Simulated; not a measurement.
# What Be (Im-3m, 1 atom in the cell) distorts into

Wanted: the energy along a soft mode of Be (Im-3m, 1 atom in the cell) and the structure at the end.

Program: an electronic-structure code. Level of theory: DFT PBEsol, scalar-relativistic, plane waves, PAW. Results are calculated unless marked as measured.

This is not the structure that Be takes at ambient pressure and room temperature (hexagonal, No. 194); it is a model or a phase of other conditions.

**1. The structure**

The structure is cubic, space group Im-3m (No. 229). Conventional cell: a = 2.493 Å, b = 2.493 Å, c = 2.493 Å, α = 90.00°, β = 90.00°, γ = 90.00°. Nearest to Be lie 8 Be at 2.16 Å.

**2. Response at finite wavevector**

The cell comes from relaxations at this level that are not shown. Stability and thermal properties need the whole zone. Linear response on a 6×6×6 q mesh gives force constants as far as a supercell of that size would.

Input file input.yaml:

```yaml
crystal:
  lattice:
    - [-1.2464343307, 1.2464343307, 1.2464343307]
    - [1.2464343307, -1.2464343307, 1.2464343307]
    - [1.2464343307, 1.2464343307, -1.2464343307]
  atoms:
    - { symbol: Be, position: [0.0, 0.0, 0.0] }
kpoints:
  mp_grid: { grid: [24, 24, 24] }
hamiltonian:
  xc: pbesol
scf:
  occupations: { method: methfessel_paxton, width: 0.15 }
output:
  eigenvalues: true
phonons:
  method: dfpt
  qmesh: [6, 6, 6]
  temperatures: { t_max: 1000, t_step: 50 }
  qpath:
    path:
      - [[0.0, 0.0, 0.0], [0.5, -0.5, 0.5], [0.0, 0.0, 0.5], [0.0, 0.0, 0.0], [0.25, 0.25, 0.25], [0.5, -0.5, 0.5]]
      - [[0.25, 0.25, 0.25], [0.0, 0.0, 0.5]]
    npoints: 10
```

Started as:

```console
$ dft run input.yaml --threads 4 --pin off --max-ram 7168MiB --backend cpu --events-out ev --progress --plain --runs-dir out
```

Numbers of over 12 decimals in the logs are rounded to 6 here.

Output:

```text
Engine: dft, aarch64-unknown-linux-gnu
Pseudopotentials: kind: paw
Pseudopotential: Be, paw, valence charge 2, recommended cutoff 420 eV (normal), Be.paw
Functional definition: PBEsol
  exchange = pbesol_x
  correlation = pbesol_c
Crystal: 1 atoms, lattice volume = 7.746 Å³
Basis set: ecut = 420 eV, 141 PW (Γ), exchange–correlation on 30×30×30 points (8 copies of the dense FFT grid, shifted against one another)
Bands: 5, of which v1, the nominal top of the filled ones, is band 1 counted from 1 (0 counted from 0)
Symmetry: 48 space group operations
k-points: 413 of 13824
Non-local potential: Be, projectors of the file, l = 0: 2, l = 1: 2, l = 2: 1
PAW form: soft (Blöchl's): semilocal exchange-correlation on the pseudo side does not see the compensation charge
PAW frozen core: Be, regenerated for the run's functional, and the local potential with it (the file was generated under x = pbe(κ = 0.804, μ = 0.219515), c = pbe(β = 0.066725))
PAW one-centre angular grid: Be, 110 points (default); XC on 64 Gauss nodes
Initial density: superposition of atomic densities (neutral atoms: chi_scale 0, normalization atom), corrected by the library's trained network
Initial wavefunctions: pseudopotential atomic-orbital guess
Functional: x = pbesol(κ = 0.804, μ = 0.123457), c = pbesol(β = 0.046)
SCF iter   1: F=—  HF=-90.251449 eV  |F-HF|=—  |Δ(HF+E_count)|=         —  Δρ=6.59e-4  dr2=1.81e-5  ethr=1.77e-3  ⟨swp⟩=4.5  Hψ=18911  notcnv=0
preconditioner: auto → none  [metal: Δε(μ)=0.047 eV  Ē_g=19.158 eV  σ=0.150 eV  W_gap=0.26  n_scr=0 (ndim 8)  ℏωp=18.9 eV  f_vac=0.000  D(μ)=0.20/eV (n_scr^D=0)]
SCF iter   2: F=—  HF=-90.251406 eV  |F-HF|=—  |Δ(HF+E_count)|=   4.24e-5  S|Δr|=    0.00e0  Δρ=3.05e-4  dr2=3.68e-6  ethr=9.06e-7  ⟨swp⟩=1.8  Hψ=5720  notcnv=0
SCF iter   3: F=—  HF=-90.251384 eV  |F-HF|=—  |Δ(HF+E_count)|=   2.20e-5  S|Δr|=    0.00e0  Δρ=1.59e-5  dr2=1.19e-8  ethr=1.84e-7  ⟨swp⟩=2.0  Hψ=2620  notcnv=0
SCF iter   4: F=—  HF=-90.251384 eV  |F-HF|=—  |Δ(HF+E_count)|=   9.94e-9  S|Δr|=    0.00e0  Δρ=9.55e-7  dr2=2.22e-11  ethr=5.96e-10  ⟨swp⟩=1.0  Hψ=2210  notcnv=0
SCF iter   5: F=-90.251384 eV  HF=-90.251384 eV  |F-HF|=3.98e-13  |Δ(HF+E_count)|=  8.26e-11  S|Δr|=    0.00e0  Δρ=1.79e-7  dr2=6.03e-13  ethr=1.00e-12  ⟨swp⟩=3.9  Hψ=4236  notcnv=0
SCF 1 converged in 5 iterations: F = -90.251384 eV  dr2 = 6.03e-13
  greatest PAW one-centre occupation: 0.352 electrons in one spin orbital (limit 2), on the Be atom at site 0 (counted from 0), in its partial waves of l = 0
NSCF: frozen V_eff on 413 k-points
NSCF: frozen V_eff on 1063 k-points
DFPT response loops at q = (0, 0, 0) (fractional): preconditioner auto → Kerker (q_TF=auto, 2.177 Å⁻¹) (partly filled bands, converged f_vac=0.000); β = 1.00, the filter's whole step (`scf.mixing.beta` (0.50) is not read by the response loops under this deck's `scf.mixing.preconditioner`; to damp them name `kerker` or `kerker_dos`, under which they read `scf.mixing.beta`, and type it under 1.00, their step now; both keys bind the ground state too); Broyden in place of MSR1
NSCF: frozen V_eff on 14400 k-points
DFPT response loops at q = (0, 0, 0.166667) (fractional): mixed as the last ones told, above
NSCF: frozen V_eff on 14400 k-points
DFPT response loops at q = (0, 0, 0.333333) (fractional): mixed as the last ones told, above
NSCF: frozen V_eff on 7228 k-points
DFPT response loops at q = (0, 0, -0.5) (fractional): mixed as the last ones told, above
NSCF: frozen V_eff on 27648 k-points
DFPT response loops at q = (0, 0.166667, 0.166667) (fractional): mixed as the last ones told, above
NSCF: frozen V_eff on 27648 k-points
DFPT response loops at q = (0, 0.166667, 0.333333) (fractional): mixed as the last ones told, above
NSCF: frozen V_eff on 14400 k-points
DFPT response loops at q = (0, 0.333333, 0.333333) (fractional): mixed as the last ones told, above
NSCF: frozen V_eff on 14400 k-points
DFPT response loops at q = (0.166667, 0.166667, 0.166667) (fractional): mixed as the last ones told, above
NSCF: frozen V_eff on 13872 k-points
DFPT response loops at q = (0.166667, 0.166667, 0.333333) (fractional): mixed as the last ones told, above
NSCF: frozen V_eff on 7512 k-points
DFPT response loops at q = (0.166667, 0.166667, -0.166667) (fractional): mixed as the last ones told, above
NSCF: frozen V_eff on 14400 k-points
DFPT response loops at q = (0.166667, 0.333333, -0.333333) (fractional): mixed as the last ones told, above
NSCF: frozen V_eff on 14400 k-points
DFPT response loops at q = (0.166667, -0.5, -0.5) (fractional): mixed as the last ones told, above
NSCF: frozen V_eff on 27648 k-points
DFPT response loops at q = (0.166667, -0.5, -0.333333) (fractional): mixed as the last ones told, above
NSCF: frozen V_eff on 7512 k-points
DFPT response loops at q = (0.333333, 0.333333, -0.333333) (fractional): mixed as the last ones told, above
NSCF: frozen V_eff on 14400 k-points
DFPT response loops at q = (0.333333, -0.5, -0.5) (fractional): mixed as the last ones told, above
NSCF: frozen V_eff on 2126 k-points
DFPT response loops at q = (-0.5, -0.5, -0.5) (fractional): mixed as the last ones told, above
SCF converged after 5 iterations
Stability not checked: this state was not tested for a lower state beside it, because cold or Methfessel-Paxton smearing, or corrected tetrahedra, fill the levels in a way that the test cannot read (fill_not_monotonic; see scf.lower_state_search)
Free energy (F): -90.251384 eV
Harris-Foulkes:  -90.251384 eV  (|F-HF|=3.98e-13)
Internal energy: -90.251161 eV  (E = F + TS)
E sigma→0 (E₀):  -90.251329 eV
Entropy (-TS):   -0.000223 eV (-0.223 meV/atom)
Fermi energy:    9.271385 eV
--- Per-component energies (eV) ---
  E_band       = 6.448203
  E_kinetic    = 21.441864
  E_local      = 3.038273  (includes V_loc(G=0)·N_el)
  E_nonlocal   = 4.305743
  E_hartree    = 0.021032
  E_xc         = -19.804956
  E_vxc        = -21.026770  (∫ρ·V_xc dr)
  E_paw        = -57.219783  (= ΣΔE_a)
  E_vpaw       = -1.352971  (= ΣTr[D̂ρ^β])
  E_aug_tail   = -0.000001  (compensation charges beyond the density's cutoff)
  E_ewald      = -42.042866
  E_core_change = 0.009531  (= ΣΔE_core)
  E_smearing   = -0.000223  (= −TS)
  E_closure    = 0.000000  (closes the sum)
  Σ components = -90.251384   (vs F -90.251384, Δ=0.00e0)
--- Band table (eV; the first three rows and the last of 413) ---
  k-point 0: bands = ["-3.1499", "28.7640", "28.7640", "28.7640", "40.1041"]
  k-point 1: bands = ["-3.0888", "28.4593", "28.5058", "28.6906", "39.2553"]
  k-point 2: bands = ["-2.9057", "27.5214", "27.8301", "28.4737", "37.4712"]
  k-point 412: bands = ["13.1612", "13.1612", "13.1612", "19.0405", "19.0405"]
--- Phonons (Γ-DFPT): 1 representative perturbation + reference (Σ response iterations 3) ---
  ASR residual: 1.627e-5 → 0.000e0 eV/Å²; symmetrization residual: 6.291e-16 eV/Å²
  ASR residual per site (eV/Å²): 1.63e-5
  Γ frequencies (cm⁻¹): 0.00 0.00 0.00
--- Phonons (arbitrary-q DFPT): 16 irreducible q on the 6×6×6 mesh ---
  q = [0.0000, 0.0000, 0.0000] (star 1, of the zone-centre solve; hermiticity 4.95e-12, symmetrization 3.87e-11): -0.00 -0.00 0.00
  q = [0.0000, 0.0000, 0.1667] (star 12, 2 solved perturbations in 10956 linear systems a pass and spin channel, the states on 7200 of 13824 k-point pairs; hermiticity 6.16e-16, symmetrization 1.73e-14): 80.29 317.31 362.42
  q = [0.0000, 0.0000, 0.3333] (star 12, 2 solved perturbations in 10956 linear systems a pass and spin channel, the states on 7200 of 13824 k-point pairs; hermiticity 5.78e-17, symmetrization 5.51e-15): 58.80 531.34 582.36
  q = [0.0000, 0.0000, -0.5000] (star 6, 2 solved perturbations in 5577 linear systems a pass and spin channel, the states on 3614 of 13824 k-point pairs; hermiticity 5.30e-12, symmetrization 3.08e-12): -39.98 604.92 669.75
  q = [0.0000, 0.1667, 0.1667] (star 24, 2 solved perturbations in 21024 linear systems a pass and spin channel, the states on 13824 of 13824 k-point pairs; hermiticity 2.82e-9, symmetrization 6.56e-15): 212.96 340.20 592.12
  q = [0.0000, 0.1667, 0.3333] (star 48, 3 solved perturbations on 13824 of 13824 k-point pairs: no pair is spared here; hermiticity 1.31e-9, symmetrization 4.58e-18): 268.94 535.98 657.15
  q = [0.0000, 0.3333, 0.3333] (star 8, 1 solved perturbation on 7200 of 13824 k-point pairs; hermiticity 1.79e-15, symmetrization 5.57e-15): 422.19 561.25 561.25
  q = [0.1667, 0.1667, 0.1667] (star 8, 1 solved perturbation on 7200 of 13824 k-point pairs; hermiticity 7.73e-16, symmetrization 7.47e-15): 276.70 276.70 686.11
  q = [0.1667, 0.1667, 0.3333] (star 12, 2 solved perturbations in 10692 linear systems a pass and spin channel, the states on 6936 of 13824 k-point pairs; hermiticity 1.09e-15, symmetrization 5.34e-15): 269.15 510.67 552.54
  q = [0.1667, 0.1667, -0.1667] (star 6, 2 solved perturbations in 5784 linear systems a pass and spin channel, the states on 3756 of 13824 k-point pairs; hermiticity 1.29e-15, symmetrization 6.70e-15): 358.60 379.44 379.44
  q = [0.1667, 0.3333, -0.3333] (star 24, 3 solved perturbations on 7200 of 13824 k-point pairs; hermiticity 6.65e-10, symmetrization 8.54e-16): 398.05 543.42 588.86
  q = [0.1667, -0.5000, -0.5000] (star 12, 2 solved perturbations in 10956 linear systems a pass and spin channel, the states on 7200 of 13824 k-point pairs; hermiticity 1.85e-10, symmetrization 9.11e-11): 397.33 619.14 679.63
  q = [0.1667, -0.5000, -0.3333] (star 24, 2 solved perturbations in 21024 linear systems a pass and spin channel, the states on 13824 of 13824 k-point pairs; hermiticity 1.15e-9, symmetrization 3.93e-15): 494.33 580.85 651.49
  q = [0.3333, 0.3333, -0.3333] (star 6, 2 solved perturbations in 5784 linear systems a pass and spin channel, the states on 3756 of 13824 k-point pairs; hermiticity 2.90e-16, symmetrization 2.50e-15): 594.14 594.14 603.48
  q = [0.3333, -0.5000, -0.5000] (star 12, 2 solved perturbations in 10956 linear systems a pass and spin channel, the states on 7200 of 13824 k-point pairs; hermiticity 1.26e-10, symmetrization 6.33e-11): 595.00 637.42 641.71
  q = [-0.5000, -0.5000, -0.5000] (star 1, 1 solved perturbation on 1063 of 13824 k-point pairs; hermiticity 1.19e-11, symmetrization 5.94e-12): 664.63 664.63 664.63
  sum rule: each row above includes the acoustic sum rule's correction from the zone centre's row sums; it moved no ω² by more than (0.70 cm⁻¹)²
  mesh force constants: q→R imaginary residual 0.00e0; ASR residual 1.627e-5 → 0.000e0 eV/Å²; symmetrization residual 8.882e-15 eV/Å²
  interpolated dispersion: 62 rows × 3 modes
  density of states and harmonic sums: on the 36×36×36 q-mesh, interpolated from the force constants of a 6×6×6 supercell (no non-analytic term)
  largest difference from the sums on the solved wave vectors: F 5.00e-3 eV, S 8.53e-6 and C_V 3.54e-6 eV/K
  zero-point energy: 0.088432 eV/cell   skipped modes (ω ≤ 0): 6, of them read as no rigid motion or as one in doubt: 3 (6.430e-4 modes/cell left out, lowest -39.98 cm⁻¹)   left out of the sums: 2.36e-4 of the cell's modes: C_V's classical limit lies that fraction below 3 k_B per atom; for a crystal, a wire or a layer, F and S can be off by more, and a phonons.interpolated_qmesh denser along its periods is the remedy for the sampling
```

Elapsed: 2.6 min, on 4 threads of Arm Neoverse V1, shared host; peak memory 1.5 GiB.

The column dr2 measures how far the density is from self-consistency, as an energy; F and HF (Harris–Foulkes) agree once it is small.

This step gave:

| Quantity | Value |
| --- | --- |
| volume per atom | 7.746 Å³ |
| gap on the k-mesh | 0 eV |
| sum-rule residual before enforcement | 1.63e-5 eV/Å² |
| lowest frequency on the path | -39.98 cm⁻¹ |
| highest frequency on the path or at a solved wavevector | 686.1 cm⁻¹ |
| lowest mode on the q mesh (acoustic modes at Γ apart) | -39.98 cm⁻¹ |

Frequencies (cm⁻¹) solved at each irreducible wavevector; negative means imaginary. Frequencies by wavevector, by row:

| q in reciprocal lattice units | star | mode 1 | mode 2 | mode 3 |
| --- | --- | --- | --- | --- |
| 0 0 0 | 1 | 0 | 0 | 0 |
| 0 0 0.1667 | 12 | 80.3 | 317.3 | 362.4 |
| 0 0 0.3333 | 12 | 58.8 | 531.3 | 582.4 |
| 0 0 -0.5 | 6 | -40 | 604.9 | 669.8 |
| 0 0.1667 0.1667 | 24 | 213 | 340.2 | 592.1 |
| 0 0.1667 0.3333 | 48 | 268.9 | 536 | 657.1 |
| 0 0.3333 0.3333 | 8 | 422.2 | 561.2 | 561.2 |
| 0.1667 0.1667 0.1667 | 8 | 276.7 | 276.7 | 686.1 |
| 0.1667 0.1667 0.3333 | 12 | 269.1 | 510.7 | 552.5 |
| 0.1667 0.1667 -0.1667 | 6 | 358.6 | 379.4 | 379.4 |
| 0.1667 0.3333 -0.3333 | 24 | 398.1 | 543.4 | 588.9 |
| 0.1667 -0.5 -0.5 | 12 | 397.3 | 619.1 | 679.6 |
| 0.1667 -0.5 -0.3333 | 24 | 494.3 | 580.9 | 651.5 |
| 0.3333 0.3333 -0.3333 | 6 | 594.1 | 594.1 | 603.5 |
| 0.3333 -0.5 -0.5 | 12 | 595 | 637.4 | 641.7 |
| -0.5 -0.5 -0.5 | 1 | 664.6 | 664.6 | 664.6 |

Interpolated from a 6×6×6 q mesh. Phonon branches along the path, in cm⁻¹:

| point | branch 1 | branch 2 | branch 3 |
| --- | --- | --- | --- |
| Γ | 0 | 0 | 0 |
| halfway | 500 | 500 | 511 |
| H | 665 | 665 | 665 |
| halfway | 506 | 629 | 659 |
| N | -40 | 605 | 670 |
| halfway | 73 | 444 | 481 |
| Γ | 0 | 0 | 0 |
| halfway | 206 | 206 | 646 |
| P | 426 | 426 | 426 |
| halfway | 480 | 605 | 605 |
| H | 665 | 665 | 665 |
| jump to P | 426 | 426 | 426 |
| halfway | 212 | 562 | 596 |
| N | -40 | 605 | 670 |

The phonon branches as a text plot (rows in cm⁻¹):

```
    669 |          ****  ******             **           **    **
    639 |         **  ****     *           *  *        **
    609 |        *     *  ***** *                    **       ***
    579 |       *              *          *         *  *     **
    548 |       *       *       *                  *        *
    518 |     **         *                     *  *   *      *
    488 |     **                 *                   *      *
    458 |                 *      *       *       *  *      *
    428 |    *                                  *          *
    397 |                         *                *
    367 |                         *            * **        *
    337 |   *                      *    *     *
    307 |
    277 |                  *       *         *              *
    247 |  *                        *       *                *
    216 |                                  *
    186 |                           *     *                   *
    156 |                   *          * *
    126 | *                          *  *
     96 |                            *                         *
     66 |                       *****  *
     35 |                      *     *                          *
      5 |*                            *
    -25 |                    **
         Γ           H       N        Γ         P        H|P    N
```

Symmetry leaves 16 wavevectors to solve. The lowest mode among them, the acoustic zeros apart, lies at q = (0, 0, -0.5) and is imaginary, 40.0i cm⁻¹, so the energy falls along it.

**3. The mode frozen in, largest atomic shift 0 Å**

The mode followed lies at q = (0, 0, -0.5) with frequency 40.0i cm⁻¹, the softest among the wavevectors solved. At small amplitude the distorted cell has space group no. 63 by a symmetry search on the positions. The undistorted cell that holds it gives the zero of energy on the same k mesh.

System of this step: Be. Symmetry: Im-3m, No. 229, cubic system. The conventional cell has a = 2.493 Å, b = 2.493 Å, c = 2.493 Å, α = 90.00°, β = 90.00°, γ = 90.00°. Nearest to Be lie 8 Be at 2.16 Å.

Input file input.yaml:

```yaml
crystal:
  lattice:
    - [-1.2464343307, 1.2464343307, 1.2464343307]
    - [1.2464343307, -1.2464343307, 1.2464343307]
    - [2.4928686614, 2.4928686614, 0.0]
  atoms:
    - { symbol: Be, position: [0.0, 0.0, 0.0] }
    - { symbol: Be, position: [0.5, 0.5, 0.5] }
kpoints:
  mp_grid: { grid: [18, 18, 12] }
hamiltonian:
  xc: pbesol
scf:
  occupations: { method: methfessel_paxton, width: 0.15 }
output:
  forces: true
  stress: true
  eigenvalues: true
```

Output:

```text
[...]
Crystal: 2 atoms, lattice volume = 15.492 Å³
Basis set: ecut = 420 eV, 291 PW (Γ), exchange–correlation on 30×30×48 points (8 copies of the dense FFT grid, shifted against one another)
Bands: 6, of which v1, the nominal top of the filled ones, is band 2 counted from 1 (1 counted from 0)
Symmetry: 16 space group operations
[...]
k-points: 637 of 3888
[...]
Internal energy: -180.504800 eV  (E = F + TS)
E sigma→0 (E₀):  -180.504817 eV
Entropy (-TS):   -0.000022 eV (-0.011 meV/atom)
Fermi energy:    9.152555 eV
[...]
--- Stress (GPa, compression-positive) ---
        0.524482      -0.147334       0.000000
       -0.147334       0.524482       0.000000
        0.000000       0.000000      -1.157188
  P = ⅓ Tr σ = -0.0361 GPa (-0.361 kbar)
--- Band table (eV; the first three rows and the last of 637) ---
[...]
[key lines of the parts left out:]
SCF converged after 3 iterations
Free energy (F): -180.504822 eV
```

Run time: 1.1 s. Hardware: 4 threads; peak memory 0.34 GiB; 3.8 s of CPU time.

This step gave:

* pressure: -0.03607 GPa
* energy from the undistorted cell: 0 meV/atom

The run ends at a pressure of -0.04 GPa.

**4. The mode frozen in, largest atomic shift 0.14 Å**

The atoms are moved along the unstable eigenvector, the largest shift by 0.14 Å, with the cell fixed.

input.yaml, the sections that differ from step 3:

```yaml
crystal:
  lattice:
    - [-1.2464343307, 1.2464343307, 1.2464343307]
    - [1.2464343307, -1.2464343307, 1.2464343307]
    - [2.4928686614, 2.4928686614, 0.0]
  atoms:
    - { symbol: Be, position: [-0.0397112575, 0.0397112575, 0.0] }
    - { symbol: Be, position: [0.5397112575, 0.4602887425, 0.5] }
# kpoints, hamiltonian, scf, output: as in step 3
```

Output:

```text
[...]
Crystal: 2 atoms, lattice volume = 15.492 Å³
Basis set: ecut = 420 eV, 291 PW (Γ), exchange–correlation on 30×30×48 points (8 copies of the dense FFT grid, shifted against one another)
Bands: 6, of which v1, the nominal top of the filled ones, is band 2 counted from 1 (1 counted from 0)
Symmetry: 8 space group operations
[...]
k-points: 637 of 3888
[...]
atom   1  Be     0.02269304    -0.02269304     0.00000000
  atom   2  Be    -0.02269304     0.02269304     0.00000000
  max |Σ_I F_I| component: 6.94e-18 eV/Å
--- Stress (GPa, compression-positive) ---
        5.037412      -6.705627       0.000000
       -6.705627       5.037412       0.000000
       -0.000000       0.000000      -6.485555
  P = ⅓ Tr σ = 1.1964 GPa (11.964 kbar)
--- Band table (eV; the first three rows and the last of 637) ---
[...]
[key lines of the parts left out:]
SCF converged after 4 iterations
Free energy (F): -180.510620 eV
Fermi energy:    8.903211 eV
```

Elapsed: 1.4 s, on 4 threads; peak memory 0.35 GiB; 4.7 s of CPU time.

This step gave:

```yaml
pressure: 1.196 GPa
energy_from_the_undistorted_cell: -2.861 meV/atom
```

The energy, extrapolated to zero smearing, is -2.86 meV/atom against the undistorted cell.

The run ends at a pressure of 1.20 GPa, with forces up to 0.032 eV/Å.

**5. Energy along the mode, all amplitudes (two of the runs are shown above)**

An imaginary frequency means negative curvature, so the energy should fall and then rise again as anharmonic terms take over.

This step gave:

```yaml
depth_at_the_lowest_point_sampled: 2.861 meV/atom
largest_atomic_shift_at_that_point: 0.14 Å
```

The energy from the parent by largest atomic shift:

| largest atomic shift (Å) | energy from the parent (meV/atom) |
| --- | --- |
| 0.000 | 0 |
| 0.040 | -0.372 |
| 0.080 | -1.09 |
| 0.140 | -2.86 |
| 0.220 | 1.08 |
| 0.320 | 52.6 |

Displacement at unit largest shift by atom:

| atom | x (Å) | y (Å) | z (Å) | size |
| --- | --- | --- | --- | --- |
| Be1 | 0.707 | -0.707 | 0.000 | 1.000 |
| Be2 | -0.707 | 0.707 | 0.000 | 1.000 |

The lowest of the steps tried is at 0.14 Å, 2.86 meV/atom below the parent; the bottom of the well need not coincide with a step.

(Part 1 of 2 ends here.)

[Logs are printed without paths, hosts, clocks, repeated set-up lines and the standing remarks that a program may print on its own settings, such as how far it seeks lower states.]

[Hosts, paths, dates, database ids (printed as entryN), source tags and the programs' standing remarks are cut or masked in the printed files.]
